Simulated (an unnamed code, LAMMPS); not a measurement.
## Charge trapping in amorphous 28Y2O3-72Al2O3 (mol %) (90 atoms)

Does an extra electron or hole in amorphous 28Y2O3-72Al2O3 (mol %) (90 atoms) stay spread out, or do the atoms trap it?

Method: Kohn-Sham DFT, RPBE, PAW (set soft_2), plane waves, in the unnamed code.

### 1. Starting point

The cell holds 90 atoms: 10 Y, 26 Al and 54 O. Cell: a = 10.295 Å, b = 10.295 Å, c = 10.295 Å, α = 90.0°, β = 90.0°, γ = 90.0°. 90 atoms (10 Er, 26 Al, 54 O) placed at random at 4.86 g/cm³, melted at 5000 K for 10 ps at fixed volume with the Morse and Coulomb pair potential with partial charges (Pedone, Malavasi, Menziani, Cormack and Segre, J. Phys. Chem. B 110, 11780 (2006)). Quenched from 5000 K to 300 K at 20 K/ps and fixed volume, held 10 ps at zero pressure, then minimised at fixed cell. Then Er was replaced by Y and the cell scaled by 1.009 (the potential has no terms for the new elements, so the cell is a start for a DFT relaxation).

As a file:

```cif
data_structure
_symmetry_space_group_name_H-M 'P 1'
_symmetry_Int_Tables_number 1
_cell_length_a 10.2955
_cell_length_b 10.2955
_cell_length_c 10.2955
_cell_angle_alpha 90.000
_cell_angle_beta 90.000
_cell_angle_gamma 90.000
_cell_volume 1091.29
loop_
_atom_site_label
_atom_site_type_symbol
_atom_site_fract_x
_atom_site_fract_y
_atom_site_fract_z
_atom_site_occupancy
Y1 Y 0.13798 0.41300 0.54164 1
Y2 Y 0.15130 0.24646 0.25677 1
Y3 Y 0.11825 0.79796 0.93170 1
Y4 Y 0.73862 0.70107 0.18188 1
Y5 Y 0.43655 0.72244 0.93384 1
Y6 Y 0.28188 0.37877 0.93327 1
Y7 Y 0.64368 0.15895 0.88786 1
Y8 Y 0.39030 0.94613 0.12613 1
Y9 Y 0.14437 0.61051 0.20472 1
Y10 Y 0.83127 0.99932 0.13627 1
Al11 Al 0.86524 0.34644 0.72862 1
Al12 Al 0.75074 0.80377 0.84530 1
Al13 Al 0.16723 0.07314 0.87622 1
Al14 Al 0.30101 0.59048 0.68055 1
Al15 Al 0.69660 0.21077 0.41865 1
Al16 Al 0.91038 0.02874 0.72260 1
Al17 Al 0.61720 0.95888 0.63366 1
Al18 Al 0.95525 0.26676 0.99456 1
Al19 Al 0.40461 0.16416 0.73869 1
Al20 Al 0.59292 0.46091 0.05382 1
Al21 Al 0.43152 0.23368 0.45878 1
Al22 Al 0.88174 0.56005 0.93741 1
Al23 Al 0.36626 0.91488 0.48271 1
Al24 Al 0.64926 0.51179 0.39152 1
Al25 Al 0.10019 0.94432 0.23898 1
Al26 Al 0.95100 0.13472 0.45570 1
Al27 Al 0.19635 0.07470 0.57437 1
Al28 Al 0.90406 0.39368 0.30092 1
Al29 Al 0.59343 0.18242 0.16904 1
Al30 Al 0.37959 0.43914 0.27296 1
Al31 Al 0.45382 0.71347 0.28627 1
Al32 Al 0.86422 0.61415 0.62904 1
Al33 Al 0.11283 0.76078 0.49080 1
Al34 Al 0.57394 0.41348 0.63830 1
Al35 Al 0.84145 0.85658 0.47192 1
Al36 Al 0.57898 0.69954 0.60459 1
O37 O 0.70600 0.56110 0.58472 1
O38 O 0.31528 0.35040 0.40637 1
O39 O 0.23168 0.05122 0.22531 1
O40 O 0.42558 0.22992 0.89091 1
O41 O 0.04440 0.96814 0.80312 1
O42 O 0.26694 0.69767 0.80346 1
O43 O 0.63304 0.30073 0.05873 1
O44 O 0.46924 0.83736 0.58396 1
O45 O 0.28103 0.96782 0.93883 1
O46 O 0.71146 0.82130 0.57198 1
O47 O 0.58002 0.66408 0.39087 1
O48 O 0.45442 0.28432 0.62762 1
O49 O 0.11849 0.21532 0.95987 1
O50 O 0.19796 0.63033 0.55056 1
O51 O 0.86096 0.27632 0.42783 1
O52 O 0.19429 0.90828 0.53410 1
O53 O 0.86244 0.67002 0.79666 1
O54 O 0.95740 0.31635 0.15769 1
O55 O 0.91438 0.39814 0.88905 1
O56 O 0.03371 0.92319 0.08874 1
O57 O 0.10079 0.79432 0.32246 1
O58 O 0.92064 0.99372 0.54471 1
O59 O 0.79424 0.51919 0.30448 1
O60 O 0.46049 0.50976 0.96229 1
O61 O 0.33626 0.59863 0.30658 1
O62 O 0.91975 0.19355 0.69971 1
O63 O 0.26655 0.39923 0.14908 1
O64 O 0.94257 0.46384 0.63230 1
O65 O 0.57626 0.04413 0.07407 1
O66 O 0.81086 0.85534 0.30935 1
O67 O 0.01216 0.61686 0.02843 1
O68 O 0.53045 0.74909 0.13503 1
O69 O 0.65629 0.08567 0.51909 1
O70 O 0.69287 0.33845 0.73934 1
O71 O 0.54170 0.47176 0.22724 1
O72 O 0.61225 0.35962 0.45905 1
O73 O 0.48673 0.20540 0.29583 1
O74 O 0.10939 0.19257 0.49187 1
O75 O 0.23345 0.44062 0.73429 1
O76 O 0.76464 0.96176 0.77069 1
O77 O 0.73440 0.55160 0.02232 1
O78 O 0.78122 0.82501 0.00705 1
O79 O 0.46594 0.55857 0.63714 1
O80 O 0.27080 0.74586 0.08521 1
O81 O 0.23725 0.12706 0.72621 1
O82 O 0.94728 0.72852 0.53265 1
O83 O 0.60188 0.74225 0.79494 1
O84 O 0.05888 0.45283 0.34121 1
O85 O 0.36002 0.08457 0.50577 1
O86 O 0.52261 0.04588 0.74134 1
O87 O 0.84784 0.14239 0.97075 1
O88 O 0.72829 0.14974 0.26430 1
O89 O 0.99407 0.06811 0.30399 1
O90 O 0.40075 0.86564 0.33118 1
```

What the set-up can't give: The quench rate of 20 K/ps is many orders above laboratory rates, so the cell is likely richer in defects and strain than a real sample. The starting topology of bonds comes from the classical model, and needn't be the one that DFT or experiment would give. Only the Γ point is sampled, in a cell whose shortest periodic width is 10 Å.

### 2. Single point at the start

The forces at the start show how far the geometry lies from a minimum of this functional.

input.yaml

```yaml
crystal:
  lattice:
    - [10.29549, 0.0, 0.0]
    - [0.0, 10.29549, 0.0]
    - [0.0, 0.0, 10.29549]
  atoms:
    - { symbol: "Y", position: [0.13798, 0.413, 0.54164] }
    - { symbol: "Y", position: [0.1513, 0.24646, 0.25677] }
    - { symbol: "Y", position: [0.11825, 0.79796, 0.9317] }
    - { symbol: "Y", position: [0.73862, 0.70107, 0.18188] }
    - { symbol: "Y", position: [0.43655, 0.72244, 0.93384] }
    - { symbol: "Y", position: [0.28188, 0.37877, 0.93327] }
    - { symbol: "Y", position: [0.64368, 0.15895, 0.88786] }
    - { symbol: "Y", position: [0.3903, 0.94613, 0.12613] }
    - { symbol: "Y", position: [0.14437, 0.61051, 0.20472] }
    - { symbol: "Y", position: [0.83127, 0.99932, 0.13627] }
    - { symbol: Al, position: [0.86524, 0.34644, 0.72862] }
    - { symbol: Al, position: [0.75074, 0.80377, 0.8453] }
    - { symbol: Al, position: [0.16723, 0.07314, 0.87622] }
    - { symbol: Al, position: [0.30101, 0.59048, 0.68055] }
    - { symbol: Al, position: [0.6966, 0.21077, 0.41865] }
    - { symbol: Al, position: [0.91038, 0.02874, 0.7226] }
    - { symbol: Al, position: [0.6172, 0.95888, 0.63366] }
    - { symbol: Al, position: [0.95525, 0.26676, 0.99456] }
    - { symbol: Al, position: [0.40461, 0.16416, 0.73869] }
    - { symbol: Al, position: [0.59292, 0.46091, 0.05382] }
    - { symbol: Al, position: [0.43152, 0.23368, 0.45878] }
    - { symbol: Al, position: [0.88174, 0.56005, 0.93741] }
    - { symbol: Al, position: [0.36626, 0.91488, 0.48271] }
    - { symbol: Al, position: [0.64926, 0.51179, 0.39152] }
    - { symbol: Al, position: [0.10019, 0.94432, 0.23898] }
    - { symbol: Al, position: [0.951, 0.13472, 0.4557] }
    - { symbol: Al, position: [0.19635, 0.0747, 0.57437] }
    - { symbol: Al, position: [0.90406, 0.39368, 0.30092] }
    - { symbol: Al, position: [0.59343, 0.18242, 0.16904] }
    - { symbol: Al, position: [0.37959, 0.43914, 0.27296] }
    - { symbol: Al, position: [0.45382, 0.71347, 0.28627] }
    - { symbol: Al, position: [0.86422, 0.61415, 0.62904] }
    - { symbol: Al, position: [0.11283, 0.76078, 0.4908] }
    - { symbol: Al, position: [0.57394, 0.41348, 0.6383] }
    - { symbol: Al, position: [0.84145, 0.85658, 0.47192] }
    - { symbol: Al, position: [0.57898, 0.69954, 0.60459] }
    - { symbol: O, position: [0.706, 0.5611, 0.58472] }
    - { symbol: O, position: [0.31528, 0.3504, 0.40637] }
    - { symbol: O, position: [0.23168, 0.05122, 0.22531] }
    - { symbol: O, position: [0.42558, 0.22992, 0.89091] }
    - { symbol: O, position: [0.0444, 0.96814, 0.80312] }
    - { symbol: O, position: [0.26694, 0.69767, 0.80346] }
    - { symbol: O, position: [0.63304, 0.30073, 0.05873] }
    - { symbol: O, position: [0.46924, 0.83736, 0.58396] }
    - { symbol: O, position: [0.28103, 0.96782, 0.93883] }
    - { symbol: O, position: [0.71146, 0.8213, 0.57198] }
    - { symbol: O, position: [0.58002, 0.66408, 0.39087] }
    - { symbol: O, position: [0.45442, 0.28432, 0.62762] }
    - { symbol: O, position: [0.11849, 0.21532, 0.95987] }
    - { symbol: O, position: [0.19796, 0.63033, 0.55056] }
    - { symbol: O, position: [0.86096, 0.27632, 0.42783] }
    - { symbol: O, position: [0.19429, 0.90828, 0.5341] }
    - { symbol: O, position: [0.86244, 0.67002, 0.79666] }
    - { symbol: O, position: [0.9574, 0.31635, 0.15769] }
    - { symbol: O, position: [0.91438, 0.39814, 0.88905] }
    - { symbol: O, position: [0.03371, 0.92319, 0.08874] }
    - { symbol: O, position: [0.10079, 0.79432, 0.32246] }
    - { symbol: O, position: [0.92064, 0.99372, 0.54471] }
    - { symbol: O, position: [0.79424, 0.51919, 0.30448] }
    - { symbol: O, position: [0.46049, 0.50976, 0.96229] }
    - { symbol: O, position: [0.33626, 0.59863, 0.30658] }
    - { symbol: O, position: [0.91975, 0.19355, 0.69971] }
    - { symbol: O, position: [0.26655, 0.39923, 0.14908] }
    - { symbol: O, position: [0.94257, 0.46384, 0.6323] }
    - { symbol: O, position: [0.57626, 0.04413, 0.07407] }
    - { symbol: O, position: [0.81086, 0.85534, 0.30935] }
    - { symbol: O, position: [0.01216, 0.61686, 0.02843] }
    - { symbol: O, position: [0.53045, 0.74909, 0.13503] }
    - { symbol: O, position: [0.65629, 0.08567, 0.51909] }
    - { symbol: O, position: [0.69287, 0.33845, 0.73934] }
    - { symbol: O, position: [0.5417, 0.47176, 0.22724] }
    - { symbol: O, position: [0.61225, 0.35962, 0.45905] }
    - { symbol: O, position: [0.48673, 0.2054, 0.29583] }
    - { symbol: O, position: [0.10939, 0.19257, 0.49187] }
    - { symbol: O, position: [0.23345, 0.44062, 0.73429] }
    - { symbol: O, position: [0.76464, 0.96176, 0.77069] }
    - { symbol: O, position: [0.7344, 0.5516, 0.02232] }
    - { symbol: O, position: [0.78122, 0.82501, 0.00705] }
    - { symbol: O, position: [0.46594, 0.55857, 0.63714] }
    - { symbol: O, position: [0.2708, 0.74586, 0.08521] }
    - { symbol: O, position: [0.23725, 0.12706, 0.72621] }
    - { symbol: O, position: [0.94728, 0.72852, 0.53265] }
    - { symbol: O, position: [0.60188, 0.74225, 0.79494] }
    - { symbol: O, position: [0.05888, 0.45283, 0.34121] }
    - { symbol: O, position: [0.36002, 0.08457, 0.50577] }
    - { symbol: O, position: [0.52261, 0.04588, 0.74134] }
    - { symbol: O, position: [0.84784, 0.14239, 0.97075] }
    - { symbol: O, position: [0.72829, 0.14974, 0.2643] }
    - { symbol: O, position: [0.99407, 0.06811, 0.30399] }
    - { symbol: O, position: [0.40075, 0.86564, 0.33118] }
kpoints:
  mp_grid: { grid: [1, 1, 1] }
hamiltonian:
  xc: rpbe
scf:
  occupations: { method: fixed }
output:
  forces: true
```

Started as:

```console
> dft run input.yaml --threads 4 --pin off --max-ram 8192MiB --backend cpu --events-out ev --progress --plain --runs-dir out
```

Numbers of over 12 decimals in the logs are rounded to 6 here.

The program printed:

```text
[...]
Pseudopotentials: kind: paw
Pseudopotential: Y, paw, valence charge 11, recommended cutoff 420 eV (normal), Y.paw
Pseudopotential: Al, paw, valence charge 3, recommended cutoff 420 eV (normal), Al.paw
Pseudopotential: O, paw, valence charge 6, recommended cutoff 420 eV (normal), O.paw
[... 5 lines on functional and potentials left out ...]
Crystal: 90 atoms, lattice volume = 1091.292 Å³
Basis set: ecut = 420 eV, 21247 PW (Γ), exchange–correlation on 144×144×144 points (8 copies of the dense FFT grid, shifted against one another)
Bands: 346, of which v1, the nominal top of the filled ones, is band 256 counted from 1 (255 counted from 0)
Symmetry: 1 space group operations
Space group: P1 (ITA 1), of the structure as read, at distance tolerance 1.0e-4 Å
k-points: 1
[... 10 lines on functional and potentials left out ...]
Initial density: superposition of atomic densities (neutral atoms: chi_scale 0, normalization atom), corrected by the library's trained network
Initial wavefunctions: pseudopotential atomic-orbital guess
[...]
SCF iter   1: F=—  HF=-83476.474700 eV  |F-HF|=—  |Δ(HF+E_count)|=         —  Δρ=5.07e-3  dr2=3.05e-1  ethr=1.77e-3  ⟨swp⟩=5.0  Hψ=1053  notcnv=0  defer=88
preconditioner: auto → Resta (q_TF=auto, 2.405 Å⁻¹)  ε∞=3.6  [insulator: Δε(μ)=3.939 eV  Ē_g=15.575 eV  n_scr=250 (ndim 8)  ℏωp=24.9 eV  f_vac=0.032  ε∞_Penn≈3.6]
SCF iter   2: F=—  HF=-83476.433080 eV  |F-HF|=—  |Δ(HF+E_count)|=   4.16e-2  Δρ=2.55e-3  dr2=3.82e-2  ethr=5.96e-5  ⟨swp⟩=2.0  Hψ=533  notcnv=0  defer=88
SCF iter   3: F=—  HF=-83476.435526 eV  |F-HF|=—  |Δ(HF+E_count)|=   2.45e-3  Δρ=1.16e-3  dr2=1.39e-2  ethr=7.46e-6  ⟨swp⟩=2.0  Hψ=431  notcnv=0  defer=76
automatic band count: iteration 3 solves 334 bands in place of 346: the levels show a gap, and the empty bands left out lie too high to hold charge; the band table lists the bands solved (type scf.n_extra_bands for more)
SCF iter   4: F=—  HF=-83476.438476 eV  |F-HF|=—  |Δ(HF+E_count)|=   2.95e-3  Δρ=3.59e-4  dr2=1.28e-3  ethr=2.71e-6  ⟨swp⟩=2.0  Hψ=440  notcnv=0  defer=76
SCF iter   5: F=—  HF=-83476.438713 eV  |F-HF|=—  |Δ(HF+E_count)|=   2.37e-4  Δρ=1.40e-4  dr2=2.22e-4  ethr=2.50e-7  ⟨swp⟩=2.0  Hψ=477  notcnv=0  defer=76
[...]
SCF iter   9: F=—  HF=-83476.441444 eV  |F-HF|=—  |Δ(HF+E_count)|=   1.47e-6  Δρ=5.34e-6  dr2=2.70e-7  ethr=2.04e-10  ⟨swp⟩=2.0  Hψ=484  notcnv=0  defer=74
SCF iter  10: F=-83476.441445 eV  HF=-83476.441444 eV  |F-HF|=2.94e-8  |Δ(HF+E_count)|=   1.78e-7  Δρ=1.22e-6  dr2=1.75e-8  ethr=1.95e-11  ⟨swp⟩=4.0  Hψ=1008  notcnv=0
SCF 1 converged in 10 iterations: F = -83476.441445 eV  dr2 = 1.75e-8
[...]
SCF converged after 10 iterations
Free energy (F): -83476.441445 eV
Harris-Foulkes:  -83476.441444 eV  (|F-HF|=2.94e-8)
Internal energy: -83476.441445 eV  (E = F + TS)
E sigma→0 (E₀):  -83476.441445 eV
Fermi energy:    6.404684 eV
--- Per-component energies (eV) ---
[...]
Σ components = -83476.441445   (vs F -83476.441445, Δ=0.00e0)
--- Forces (eV/Å), atoms counted from 1 ---
  atom   1  Y     -0.37436640     0.13036422     0.70141650
  atom   2  Y      0.40476571    -0.92115293    -0.66643496
  atom   3  Y     -0.16951905    -0.01443413     0.37142100
  atom   4  Y     -0.49717965     0.15224931    -0.02710849
[...]
atom  90  O     -0.19192657     0.27372475    -1.25788051
  max |Σ_I F_I| component: 3.05e-5 eV/Å
```

The job ended after 2.9 s (4 threads of AMD EPYC 9R45, shared host; peak memory 1.3 GiB).

In the SCF lines HF is the Harris–Foulkes energy and dr2 the Hartree energy of the density residual, in eV; the loop may stop once dr2 is under the threshold and the program's other checks hold. Hψ counts applications of the Hamiltonian.

The r.m.s. force at the start is 0.52 eV/Å.

### 3. Relaxation

With the cell held, the atoms are moved downhill towards a nearby minimum.

input.yaml

```yaml
crystal:
  lattice:
    - [10.29549, 0.0, 0.0]
    - [0.0, 10.29549, 0.0]
    - [0.0, 0.0, 10.29549]
  atoms:
    [... the 90 atom lines of step 2 ...]
kpoints:
  mp_grid: { grid: [1, 1, 1] }
hamiltonian:
  xc: rpbe
scf:
  occupations: { method: fixed }
output:
  forces: true
relax:
  f_tol: 0.05
  max_steps: 120
```

The program printed:

```text
[...]
Crystal: 90 atoms, lattice volume = 1091.292 Å³
Basis set: ecut = 420 eV, 21247 PW (Γ), exchange–correlation on 144×144×144 points (8 copies of the dense FFT grid, shifted against one another)
Bands: 346, of which v1, the nominal top of the filled ones, is band 256 counted from 1 (255 counted from 0)
Symmetry: 1 space group operations
[...]
k-points: 1
[...]
SCF iter   1: F=—  HF=-83476.474700 eV  |F-HF|=—  |Δ(HF+E_count)|=         —  Δρ=5.07e-3  dr2=3.05e-1  ethr=1.77e-3  ⟨swp⟩=5.0  Hψ=1053  notcnv=0  defer=88
[...]
SCF iter   7: F=-83476.441439 eV  HF=-83476.441433 eV  |F-HF|=6.37e-6  |Δ(HF+E_count)|=   3.50e-5  Δρ=2.57e-5  dr2=8.05e-6  ethr=9.81e-9  ⟨swp⟩=4.0  Hψ=855  notcnv=0
SCF 1 converged in 7 iterations: F = -83476.441439 eV  dr2 = 8.05e-6
[...]
relax step   1: F+E_penalty+E_count = -83476.44143904 eV  Δ(F+E_penalty+E_count) = +0.000e0 eV  max|allowed force component| = 1.682e0 eV/Å  Δτ_max = 0.0000 Å  (7 SCF iters, dr2 threshold 6.25e-5 eV, accepted)
[... from here on, the SCF cycles and remarks between the steps are left out ...]
relax step   2: F+E_penalty+E_count = -83477.51507033 eV  Δ(F+E_penalty+E_count) = -1.074e0 eV  max|allowed force component| = 1.011e0 eV/Å  Δτ_max = 0.1833 Å  (6 SCF iters, dr2 threshold 1.00e-4 eV, accepted)
relax step   3: F+E_penalty+E_count = -83477.98152223 eV  Δ(F+E_penalty+E_count) = -4.665e-1 eV  max|allowed force component| = 4.085e-1 eV/Å  Δτ_max = 0.0932 Å  (6 SCF iters, dr2 threshold 6.39e-5 eV, accepted)
relax step   4: F+E_penalty+E_count = -83478.21066876 eV  Δ(F+E_penalty+E_count) = -2.291e-1 eV  max|allowed force component| = 3.195e-1 eV/Å  Δτ_max = 0.2000 Å  (7 SCF iters, dr2 threshold 2.72e-5 eV, accepted)
relax step   5: F+E_penalty+E_count = -83478.33541325 eV  Δ(F+E_penalty+E_count) = -1.247e-1 eV  max|allowed force component| = 2.571e-1 eV/Å  Δτ_max = 0.2000 Å  (7 SCF iters, dr2 threshold 1.67e-5 eV, accepted)
relax step   6: F+E_penalty+E_count = -83478.37736271 eV  Δ(F+E_penalty+E_count) = -4.195e-2 eV  max|allowed force component| = 1.929e-1 eV/Å  Δτ_max = 0.1982 Å  (7 SCF iters, dr2 threshold 4.04e-5 eV, accepted)
relax step   7: F+E_penalty+E_count = -83478.39258488 eV  Δ(F+E_penalty+E_count) = -1.522e-2 eV  max|allowed force component| = 1.253e-1 eV/Å  Δτ_max = 0.0454 Å  (6 SCF iters, dr2 threshold 2.09e-5 eV, accepted)
relax step   8: F+E_penalty+E_count = -83478.40157831 eV  Δ(F+E_penalty+E_count) = -8.993e-3 eV  max|allowed force component| = 3.072e-2 eV/Å  Δτ_max = 0.0247 Å  (6 SCF iters, dr2 threshold 6.62e-6 eV, accepted)
relax step   9: F+E_penalty+E_count = -83478.40157903 eV  Δ(F+E_penalty+E_count) = -7.197e-7 eV  max|allowed force component| = 3.067e-2 eV/Å  Δτ_max = 0.0000 Å  (4 SCF iters, accepted)
SCF converged after 4 iterations
Free energy (F): -83478.401579 eV
[...]
Internal energy: -83478.401579 eV  (E = F + TS)
E sigma→0 (E₀):  -83478.401579 eV
Fermi energy:    6.316843 eV
[...]
--- Forces (eV/Å), atoms counted from 1 ---
  atom   1  Y      0.00396305     0.01408551     0.02028010
  atom   2  Y      0.00120057     0.00828702    -0.00511196
  atom   3  Y      0.00976817     0.00282137    -0.00269470
  atom   4  Y     -0.00352796    -0.00292285    -0.02058636
  atom   5  Y     -0.01798461     0.00338727     0.01078600
  atom   6  Y     -0.01280201     0.01733979     0.01056163
  atom   7  Y     -0.00215901    -0.00657839     0.01732190
  atom   8  Y     -0.01310825    -0.00951786    -0.00843076
  atom   9  Y     -0.00531660     0.00703226    -0.02403937
  atom  10  Y      0.01447023    -0.00400388    -0.00815583
  atom  11  Al     0.00889956     0.00330601    -0.00633087
  atom  12  Al     0.00132389    -0.00352895     0.00537056
  atom  13  Al     0.00091869    -0.00532956     0.01039269
  atom  14  Al    -0.01509584    -0.00050446    -0.01589439
[...]
atom  89  O     -0.00201015    -0.00059530     0.00362928
  atom  90  O     -0.00127826     0.00802677     0.00919769
  max |Σ_I F_I| component: 1.72e-4 eV/Å
--- Relaxed structure (9 steps of the walk, 9 accepted, 0 SCFs on fresh bases) ---
  F+E_penalty+E_count = -83478.40157903 eV   max|allowed force component| = 3.067e-2 eV/Å
  atoms:
    - { symbol: Y, position: [0.127892, 0.415864, 0.545076] }
    - { symbol: Y, position: [0.157147, 0.242485, 0.251196] }
    - { symbol: Y, position: [0.117596, 0.799764, 0.938446] }
    - { symbol: Y, position: [0.736057, 0.706240, 0.180471] }
[...]
- { symbol: O, position: [0.400583, 0.862016, 0.323922] }
```

The job ended after 19 s (4 threads; peak memory 1.3 GiB; 69 s of CPU time).

The relaxation converged after 9 steps, 1.96 eV below its start, with a largest force component of 0.031 eV/Å.

(Continued in part 2 of 4.)

[Logs are printed without paths, hosts, clocks, repeated set-up lines and the standing remarks that a program may print on its own settings, such as how far it seeks lower states.]

[Hosts, paths, dates, database ids (printed as entryN), source tags and the programs' standing remarks are cut or masked in the printed files.]
